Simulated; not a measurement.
**CaSe: optical spectrum from first principles**

What colour and refractive index does CaSe have at this level of theory? The cell comes from an older database entry, whose edges can differ from later determinations, mostly by under a per cent.

Program: an electronic-structure code. Level of theory: DFT, PBEsol, plane-wave PAW, default files, scalar-relativistic, independent-particle optical response without local fields. Results are calculated unless marked as measured.

The database entry behind the starting cell differs from later determinations by our own check (0.1 to 0.3 % short, probably kX units), so it need not match the best structure at ambient conditions.

### Step 1. The structure

The structure is cubic, space group Fm-3m (No. 225). The conventional cell has a = 5.912 Å, b = 5.912 Å, c = 5.912 Å, α = 90.00°, β = 90.00°, γ = 90.00°. Se has 6 Ca at 2.96 Å nearest. Ca has 6 Se at 2.96 Å nearest. Farther neighbours and most contacts between anions are not listed.

### Step 2. Ground state and bands

First the ground state: is it a metal or has it a gap?

This step: DFT, PBEsol, plane-wave PAW, default files, scalar-relativistic, ground state.

The input, input.yaml:

```yaml
crystal:
  lattice:
    - [0.0, 2.956, 2.956]
    - [2.956, 0.0, 2.956]
    - [2.956, 2.956, 0.0]
  atoms:
    - { symbol: Se, position: [0.5, 0.5, 0.5] }
    - { symbol: Ca, position: [0.0, 0.0, 0.0] }
kpoints:
  mp_grid: { grid: [7, 7, 7] }
  band_path:
    path:
      - [[0.0, 0.0, 0.0], [0.5, 0.0, 0.5], [0.5, 0.25, 0.75], [0.375, 0.375, 0.75], [0.0, 0.0, 0.0], [0.5, 0.5, 0.5], [0.625, 0.25, 0.625], [0.5, 0.25, 0.75], [0.5, 0.5, 0.5], [0.375, 0.375, 0.75]]
      - [[0.625, 0.25, 0.625], [0.5, 0.0, 0.5]]
    npoints: 5
scf:
  occupations: { method: fermi_dirac, width: 0.05 }
  n_extra_bands: 6
hamiltonian:
  xc: pbesol
  pseudopotentials: { kind: paw }
output:
  forces: true
  stress: true
  populations: true
  write_bands: true
```

Launch:

```bash
> dft run input.yaml --threads 4 --pin off --max-ram 8192MiB --backend cpu --events-out ev --progress --plain --runs-dir out
```

Numbers of over 12 decimals in the logs are rounded to 6 here.

What it wrote:

```text
scf.n_extra_bands = 6 over 13 filled bands (N_el = 26.0): the run solves 19 bands
Engine: dft, x86_64-unknown-linux-gnu
Pseudopotentials: kind: paw
Pseudopotential: Se, paw, valence charge 16, recommended cutoff 420 eV (normal), Se.paw
Pseudopotential: Ca, paw, valence charge 10, recommended cutoff 420 eV (normal), Ca.paw
Functional definition: PBEsol
  exchange = pbesol_x
  correlation = pbesol_c
Crystal: 2 atoms, lattice volume = 51.659 Å³
Basis set: ecut = 420 eV, 965 PW (Γ), exchange–correlation on 60×60×60 points (8 copies of the dense FFT grid, shifted against one another)
Bands: 19, of which v1, the nominal top of the filled ones, is band 13 counted from 1 (12 counted from 0)
Symmetry: 48 space group operations
Space group: Fm-3m (ITA 225), of the structure as read, at distance tolerance 3.7e-5 Å
k-points: 20 of 343
Non-local potential: Se, projectors of the file, l = 0: 2, l = 1: 2, l = 2: 3, l = 3: 1
Non-local potential: Ca, projectors of the file, l = 0: 3, l = 1: 2, l = 2: 2
PAW form: soft (Blöchl's): semilocal exchange-correlation on the pseudo side does not see the compensation charge
PAW frozen core: Se, regenerated for the run's functional, and the local potential with it (the file was generated under x = pbe(κ = 0.804, μ = 0.219515), c = pbe(β = 0.066725))
PAW frozen core: Ca, regenerated for the run's functional, and the local potential with it (the file was generated under x = pbe(κ = 0.804, μ = 0.219515), c = pbe(β = 0.066725))
PAW one-centre angular grid: Se, 590 points (default); XC on 64 Gauss nodes
PAW one-centre angular grid: Ca, 110 points (default); XC on 64 Gauss nodes
Initial density: superposition of atomic densities (neutral atoms: chi_scale 0, normalization atom), corrected by the library's trained network
Initial wavefunctions: pseudopotential atomic-orbital guess
Functional: x = pbesol(κ = 0.804, μ = 0.123457), c = pbesol(β = 0.046)
SCF iter   1: F=—  HF=-7222.037660 eV  |F-HF|=—  |Δ(HF+E_count)|=         —  Δρ=2.78e-3  dr2=5.33e-3  ethr=1.77e-3  ⟨swp⟩=7.2  Hψ=2215  notcnv=0
preconditioner: auto → none  [insulator: Δε(μ)=1.957 eV  Ē_g=9.426 eV  σ=0.050 eV  W_gap=1.00  n_scr=14 (ndim 8)  ℏωp=14.6 eV  f_vac=0.000  D(μ)=0.00/eV (n_scr^D=0)  ε∞_Penn≈3.4]
SCF iter   2: F=—  HF=-7222.035729 eV  |F-HF|=—  |Δ(HF+E_count)|=   1.93e-3  Δρ=1.00e-3  dr2=3.58e-4  ethr=2.05e-5  ⟨swp⟩=2.5  Hψ=796  notcnv=0  defer=27
SCF iter   3: F=—  HF=-7222.035756 eV  |F-HF|=—  |Δ(HF+E_count)|=   2.72e-5  Δρ=3.53e-4  dr2=3.35e-5  ethr=1.38e-6  ⟨swp⟩=2.0  Hψ=543  notcnv=0  defer=27
SCF iter   4: F=—  HF=-7222.035769 eV  |F-HF|=—  |Δ(HF+E_count)|=   1.28e-5  Δρ=5.19e-5  dr2=8.21e-7  ethr=1.29e-7  ⟨swp⟩=2.0  Hψ=443  notcnv=0  defer=27
iter 5 did not close the SCF: its close was put off for the readings that it lacked (scf_convergence_deferred on its scf_iter line)
SCF iter   5: F=-7222.035769 eV  HF=-7222.035769 eV  |F-HF|=7.97e-8  |Δ(HF+E_count)|=   1.32e-7  Δρ=1.02e-5  dr2=9.36e-8  ethr=3.16e-9  ⟨swp⟩=2.0  Hψ=613  notcnv=0  defer=27
SCF iter   6: F=-7222.035769 eV  HF=-7222.035769 eV  |F-HF|=1.06e-10  |Δ(HF+E_count)|=   2.96e-8  Δρ=3.23e-6  dr2=3.65e-9  ethr=3.60e-10  ⟨swp⟩=5.8  Hψ=1639  notcnv=0
SCF 1 converged in 6 iterations: F = -7222.035769 eV  dr2 = 3.65e-9
  greatest PAW one-centre occupation: 1.000 electrons in one spin orbital (limit 2), on the Se atom at site 0 (counted from 0), in its partial waves of l = 2
NSCF: frozen V_eff on 52 k-points
SCF converged after 6 iterations
Free energy (F): -7222.035769 eV
Harris-Foulkes:  -7222.035769 eV  (|F-HF|=1.06e-10)
Internal energy: -7222.035769 eV  (E = F + TS)
E sigma→0 (E₀):  -7222.035769 eV
Fermi energy:    7.970524 eV
--- Per-component energies (eV) ---
  E_band       = -513.029443
  E_kinetic    = 398.018679
  E_local      = -3204.323990  (includes V_loc(G=0)·N_el)
  E_nonlocal   = -529.151058
  E_hartree    = 1469.241941
  E_xc         = -240.482000
  E_vxc        = -270.179534  (∫ρ·V_xc dr)
  E_paw        = -2704.031638  (= ΣΔE_a)
  E_vpaw       = 154.120850  (= ΣTr[D̂ρ^β])
  E_aug_tail   = -0.000595  (compensation charges beyond the density's cutoff)
  E_ewald      = -2412.434353
  E_core_change = 1.127245  (= ΣΔE_core)
  E_smearing   = -0.000000  (= −TS)
  E_closure    = -0.000000  (closes the sum)
  Σ components = -7222.035769   (vs F -7222.035769, Δ=0.00e0)
--- Forces (eV/Å), atoms counted from 1 ---
  atom   1  Se     0.00000000    -0.00000000    -0.00000000
  atom   2  Ca    -0.00000000     0.00000000     0.00000000
  max |Σ_I F_I| component: 1.22e-30 eV/Å
--- Stress (GPa, compression-positive) ---
       -1.101897       0.000000      -0.000000
        0.000000      -1.101897       0.000000
        0.000000      -0.000000      -1.101897
  P = ⅓ Tr σ = -1.1019 GPa (-11.019 kbar)
--- Band table (eV; the first three rows and the last of 20) ---
  k-point 0: bands = [... 9 lower, -4.8419, 6.9885, 6.9885, 6.9885, 10.1819, 10.6455, 10.6455, 10.6455, ... 2 higher]
  k-point 1: bands = [... 9 lower, -4.7206, 6.0191, 6.6827, 6.6827, 10.5203, 10.9201, 10.9201, 11.4197, ... 2 higher]
  k-point 2: bands = [... 9 lower, -4.4304, 4.6287, 6.1564, 6.1564, 10.6972, 11.5761, 11.5761, 12.9038, ... 2 higher]
  k-point 19: bands = [... 9 lower, -4.1650, 4.8134, 4.8685, 5.5724, 10.9060, 11.8254, 12.4058, 12.8079, ... 2 higher]
--- Löwdin populations: 2 sites ---
  site symbol       q [e]
     0     Se     17.2795
     1     Ca      8.4366
  spilling = 0.010919 (of n_electrons = 26.000000)
```

Run time: 0.72 s. Hardware: 4 threads of AMD EPYC 7B13 (Zen 3), shared host; peak memory 0.38 GiB.

Numbers from this step:

* free energy: -7222.0358 eV
* Fermi energy: 7.971 eV
* gap by band count: 1.998 eV
* electrons: 26
* symmetry operations: 48
* pressure: -1.102 GPa
* gap on the k-mesh: 1.998 eV
* volume: 51.66 Å³
* gap on the path: 1.935 eV
* least direct gap on the path: 2.882 eV

There is a gap, 1.94 eV on the path, so no carriers' term is needed. The cell is left with a pressure of -1.1 GPa, as it stands unrelaxed at this level.

Electronic bands along the path, in eV, zero at the Fermi level; v1 is the highest filled band, c1 the lowest empty one:

```tsv
point	v3	v2	v1	c1	c2	c3	c4
Γ	-0.98	-0.98	-0.98	2.21	2.67	2.67	2.67
0.60 of the way	-3.38	-1.73	-1.73	1.42	3.67	3.77	4.68
X	-3.54	-1.93	-1.93	0.95	3.97	4.06	5.05
0.60 of the way	-3.35	-2.50	-2.45	2.06	4.14	4.49	4.84
W	-3.00	-3.00	-2.68	3.37	3.37	4.23	4.75
0.40 of the way	-3.17	-2.99	-2.44	2.73	4.01	4.35	4.79
K	-3.27	-3.06	-2.11	2.22	4.67	4.73	4.73
0.40 of the way	-3.57	-2.31	-2.06	3.52	3.67	3.83	4.56
Γ	-0.98	-0.98	-0.98	2.21	2.67	2.67	2.67
0.40 of the way	-2.54	-1.50	-1.50	2.59	3.18	3.18	4.14
L	-4.32	-2.19	-2.19	3.40	4.47	4.51	4.51
0.40 of the way	-4.09	-2.46	-2.18	3.38	4.18	4.50	4.93
U	-3.27	-3.06	-2.11	2.22	4.67	4.73	4.73
0.60 of the way	-3.17	-2.99	-2.44	2.73	4.01	4.35	4.79
W	-3.00	-3.00	-2.68	3.37	3.37	4.23	4.75
0.60 of the way	-4.01	-2.51	-2.20	3.44	3.93	4.66	4.94
L	-4.32	-2.19	-2.19	3.40	4.47	4.51	4.51
0.60 of the way	-3.82	-2.71	-2.17	3.08	4.20	4.53	5.04
K	-3.27	-3.06	-2.11	2.22	4.67	4.73	4.73
jump to U	-3.27	-3.06	-2.11	2.22	4.67	4.73	4.73
0.60 of the way	-3.50	-2.21	-1.97	1.23	4.22	4.24	5.01
X	-3.54	-1.93	-1.93	0.95	3.97	4.06	5.05
```

The electronic bands as a text plot (rows in eV, shown from -4.3 to 3.3 only):

```
    3.1 |++++         +       ++++++++  +    +   +         +
    2.8 |+++         + +        +++++ ++
    2.5 | ++                       +++        + +           +
    2.2 |+          +   ++       ++            +             +
    1.9 |   +                                                 +
    1.5 |    ++    +
    1.2 |      ++ +                                            +
    0.9 |        +                                              +
    0.6 |
    0.3 |
    0.0 |
   -0.4 |
   -0.7 |
   -1.0 |***                     ****
   -1.3 |   *                   *
   -1.6 | ** **               ***  ***
   -1.9 |      ****         **        **                      ***
   -2.3 |          *    ******          *********   ********** *
   -2.6 |           ****             *      **   *** **   **
   -2.9 |   *        ***  **  **              * *****       * *
   -3.2 |           ******                     *** *         *
   -3.5 |    *******      ****        **      *     *       * ***
   -3.8 |                                    *             *
   -4.2 |                               *****        ******
         Γ       X    W  K        Γ      L     U  W     L   K|U X
```

### Step 3. Spectrum

With the density converged, the vertical transitions are summed over the zone.

This step: DFT, PBEsol, plane-wave PAW, default files, scalar-relativistic, independent-particle optical response without local fields.

input.yaml, the sections that differ from step 2:

```yaml
kpoints:
  mp_grid: { grid: [7, 7, 7] }
scf:
  occupations: { method: fixed }
output:
  optics:
    e_range: [0, 14]
    de: 0.05
    sigma: 0.1
    nscf_kmesh: { grid: [8, 8, 8] }
    bands: { spectra_wanted_up_to: 14 }
# crystal, hamiltonian: as in step 2
```

What it wrote:

```text
[...]
Crystal: 2 atoms, lattice volume = 51.659 Å³
Basis set: ecut = 420 eV, 965 PW (Γ)
Bands: 17, of which v1, the nominal top of the filled ones, is band 13 counted from 1 (12 counted from 0)
[... 1 set-up line as in the run before ...]
[...]
k-points: 20 of 343
[...]
SCF iter   1: F=—  HF=-7222.037741 eV  |F-HF|=—  |Δ(HF+E_count)|=         —  Δρ=2.79e-3  dr2=5.39e-3  ethr=1.77e-3  ⟨swp⟩=4.1  Hψ=1633  notcnv=0  defer=10
[...]
SCF iter   9: F=-7222.035768 eV  HF=-7222.035768 eV  |F-HF|=1.82e-12  |Δ(HF+E_count)|=  9.09e-12  Δρ=1.98e-8  dr2=4.07e-13  ethr=1.00e-12  ⟨swp⟩=4.2  Hψ=1261  notcnv=0
SCF 1 converged in 9 iterations: F = -7222.035768 eV  dr2 = 4.07e-13
[...]
NSCF: frozen V_eff on 29 k-points
output.optics: what the bands over the 31 summed would add to eps1, eps2 and the energy-loss function is held between a lower and an upper bound (7 Lanczos steps). eps1, eps2 and their loss function (loss_summed_bands) are given on every row as the summed bands alone make them. Along an axis, on a row where the two bounds hold the loss function to about 1 % of the greater of itself and 0.5 % of |1/eps|, its cell (loss_completed) is given, with the completed eps1 and eps2 that it is formed of (a cell that is left empty reads nan in the table and null in the record). The two bounds hold it so along every axis on all 281 rows up to 14.000 eV. [rest of the remark cut]
SCF converged after 9 iterations
Free energy (F): -7222.035768 eV
[...]
Internal energy: -7222.035768 eV  (E = F + TS)
E sigma→0 (E₀):  -7222.035768 eV
Fermi energy:    6.988446 eV
[...]
--- Band table (eV; the first three rows and the last of 20) ---
  k-point 0: bands = [... 9 lower, -4.8420, 6.9884, 6.9884, 6.9884, 10.1819, 10.6455, 10.6455, 10.6455]
  k-point 1: bands = [... 9 lower, -4.7207, 6.0191, 6.6827, 6.6827, 10.5203, 10.9201, 10.9201, 11.4197]
  k-point 2: bands = [... 9 lower, -4.4305, 4.6287, 6.1564, 6.1564, 10.6971, 11.5761, 11.5761, 12.9038]
  k-point 19: bands = [... 9 lower, -4.1651, 4.8134, 4.8685, 5.5724, 10.9060, 11.8254, 12.4058, 12.8080]
```

Run time: 4.8 s. Hardware: 4 threads; peak memory 0.69 GiB; 17 s of CPU time.

Read-outs, printed or worked out from the files:

| Quantity | Value |
| --- | --- |
| electronic dielectric constant ε∞, mean over x, y and z (by symmetry where fewer were run) | 6.319 |
| absorption onset, first axis (α over 10⁴ cm⁻¹, or the direct gap if that lies higher) | 2.882 eV |
| main peak of Im epsilon, first axis | 5.585 eV |
| photocurrent from vertical transitions in a film 500 nm thick on a perfect mirror (two passes), AM1.5G, no front reflection, all carriers collected | 2.536 mA/cm² |
| least direct gap on the mesh | 2.882 eV |
| bands summed | 31 |
| spectra valid up to | 20.19 eV |
| program's estimate of the k-sum error in Im epsilon | 0.14 % |
| electrons in the f-sum | 13.04 |

The Im ε, any direction by photon energy; read off at these points:

photon energy (eV), Im ε, any direction and a bar:
```
     2.50       0.00 
     3.00       2.16 #######
     3.50       5.79 ##################
     4.00       7.56 #######################
     4.50       8.08 #########################
     5.00       8.26 #########################
     5.50       9.32 #############################
     5.60       9.78 ##############################
     6.00       8.50 ##########################
     6.50       7.52 #######################
     7.00       7.54 #######################
     7.15       7.80 ########################
     7.50       5.68 #################
     8.00       3.13 ##########
     8.50       3.42 ##########
     9.00       1.36 ####
     9.50       1.55 #####
    10.00       1.66 #####
    10.50       2.11 ######
    11.00       2.05 ######
    11.50       2.43 #######
    12.00       0.96 ###
    12.50       0.77 ##
    13.00       0.70 ##
    13.50       0.67 ##
    14.00       0.77 ##
```

Table of Re ε, any direction by photon energy:

```tsv
photon energy (eV)	Re ε, any direction
0.0	6.32
0.5	6.37
1.0	6.54
1.5	6.86
2.0	7.43
2.5	8.53
3.0	11.5
3.5	10.8
4.0	7.59
4.5	6.22
5.0	4.76
5.5	3.66
6.0	1.90
6.5	0.146
7.0	-0.585
7.5	-2.74
8.0	-2.17
8.5	-1.98
9.0	-1.85
9.5	-0.555
10.0	-0.0655
10.5	9.0e-4
11.0	-0.166
11.5	-1.08
12.0	-1.02
12.5	-0.529
13.0	-0.291
13.5	-0.118
14.0	-0.0945
```

Values under 1 per cm are given as 1. Table of absorption coefficient, any direction by photon energy:

```tsv
photon energy (eV)	absorption coefficient, any direction (1/cm)
0.000	1
0.500	1
1.000	1
1.500	1
2.000	1
2.500	1
3.000	96475
3.500	3.0e5
4.000	5.1e5
4.500	6.4e5
5.000	7.8e5
5.500	9.9e5
6.000	1.1e6
6.500	1.3e6
7.000	1.4e6
7.500	1.6e6
8.000	1.4e6
8.500	1.5e6
9.000	1.3e6
9.500	1.0e6
10.000	9.4e5
10.500	1.1e6
11.000	1.2e6
11.500	1.6e6
12.000	1.3e6
12.500	1.1e6
13.000	9.5e5
13.500	8.6e5
14.000	9.4e5
```

Table of refractive index n and extinction k by photon energy:

```tsv
photon energy (eV)	n	k
0.0	2.51	0
0.5	2.52	0
1.0	2.56	0
1.5	2.62	0
2.0	2.73	0
2.5	2.92	0
3.0	3.41	0.317
3.5	3.40	0.852
4.0	3.03	1.25
4.5	2.87	1.41
5.0	2.67	1.54
5.5	2.62	1.78
6.0	2.30	1.85
6.5	1.96	1.92
7.0	1.87	2.02
7.5	1.33	2.13
8.0	0.906	1.73
8.5	0.992	1.72
9.0	0.472	1.44
9.5	0.740	1.05
10.0	0.894	0.930
10.5	1.03	1.03
11.0	0.973	1.05
11.5	0.890	1.37
12.0	0.437	1.10
12.5	0.450	0.855
13.0	0.483	0.725
13.5	0.529	0.630
14.0	0.583	0.659
```

The reflectivity at normal incidence, any direction by photon energy; read off at these points:

photon energy (eV), reflectivity at normal incidence, any direction (%) and a bar from the least value:
```
     0.00       18.6 
     0.50       18.7 
     1.00       19.2 
     1.50       20.0 #
     2.00       21.4 ##
     2.50       24.0 ####
     3.00       30.2 #########
     3.50       32.3 ###########
     4.00       31.9 ###########
     4.50       32.3 ###########
     5.00       32.7 ###########
     5.50       35.6 ##############
     5.65       38.1 ################
     6.00       35.6 ##############
     6.50       37.0 ###############
     7.00       39.2 #################
     7.50       46.5 #######################
     7.80       50.6 ##########################
     8.00       45.3 ######################
     8.50       42.8 ####################
     9.00       55.5 ##############################
     9.50       28.3 ########
    10.00       19.7 #
    10.50       20.4 ##
    11.00       22.2 ###
    11.50       34.6 #############
    11.85       50.4 ##########################
    12.00       46.6 #######################
    12.50       36.5 ###############
    13.00       29.1 #########
    13.50       22.7 ###
    14.00       20.7 ##
```

Optical constants at common wavelengths, from n + ik = √ε:

```tsv
wavelength (nm)	n	k	R (%)	1/α
1550	2.54	0.000	18.9	over 1 mm
1064	2.57	0.000	19.4	over 1 mm
800	2.63	0.000	20.1	over 1 mm
633	2.71	0.000	21.3	over 1 mm
532	2.84	0.000	22.9	over 1 mm
450	3.14	0.007	26.7	5.4 µm
308	3.01	1.252	31.8	20 nm
```

Rows near the edge hang on the gap, which this functional as a rule makes too small, and phonon-assisted absorption is left out.

A film 1 µm thick would pass 63 % of daylight and look yellow-green in transmission (x = 0.342, y = 0.385). A larger true gap would move the edge to shorter wavelengths and change the colour.

The f-sum over the summed bands holds 13.0 of the cell's 26 electrons outside the frozen cores, 20 of which lie in bands more than 12 eV below the Fermi level, whose transitions come at higher energies. Up to 14 eV the strength has a mean oscillator energy of 6.1 eV, close to the main peak.

### Step 4. Results

```yaml
gap_on_the_path: 1.94 eV
least_direct_gap_on_the_path: 2.88 eV
electronic_dielectric_constant_eps_infinity_mean_over_x_y_and_z_by_symmetry_where_fewer_were_run_independent_particles: 6.32
absorption_onset_first_axis_alpha_over_1e4_cm_minus1_or_the_direct_gap_if_that_lies_higher: 2.88 eV
main_peak_of_im_epsilon_first_axis: 5.59 eV
photocurrent_from_vertical_transitions_in_a_film_500_nm_thick_on_a_perfect_mirror_two_passes_am1p5g_no_front_reflection_all_carriers_collected: 2.54 mA/cm²
```

**Reading.** At this level (PBEsol, independent particles) CaSe has ε∞ = 6.32 and n = 2.54 at 1550 nm; absorption sets in near 2.9 eV, and Im ε peaks at 5.6 eV. The gap is indirect (1.94 eV), so absorption without phonons can begin only at the direct gap of 2.88 eV. Lines 0.1 eV wide carry a tail of absorption under the direct gap, past the threshold already at 2.82 eV. Absorption passes 10⁴ cm⁻¹ from the direct gap on, 2.88 eV, inside the visible range. Distinct maxima of Im ε, read by a parabola through the highest points, lie at 5.59 eV (9.8), 6.05 eV (8.6), 7.14 eV (7.8) and 11.44 eV (2.5). The f-sum over the summed bands holds 13.0 of the cell's 26 electrons outside the frozen cores, 20 of which lie in bands more than 12 eV below the Fermi level, whose transitions come at higher energies. Up to 14 eV the strength has a mean oscillator energy of 6.1 eV, close to the main peak. A film 1 µm thick would pass 63 % of daylight and look yellow-green in transmission (x = 0.342, y = 0.385). A larger true gap would move the edge to shorter wavelengths and change the colour. Excitons and phonon-assisted transitions are missing, and so are local fields; PBEsol gaps are as a rule too small, which pulls the onset down and ε∞ up. In the base run ε includes the program's bounded estimate of what the bands above those summed add.

[Logs are printed without paths, hosts, clocks, repeated set-up lines and the standing remarks that a program may print on its own settings, such as how far it seeks lower states.]

[Hosts, paths, dates, database ids (printed as entryN), source tags and the programs' standing remarks are cut or masked in the printed files.]
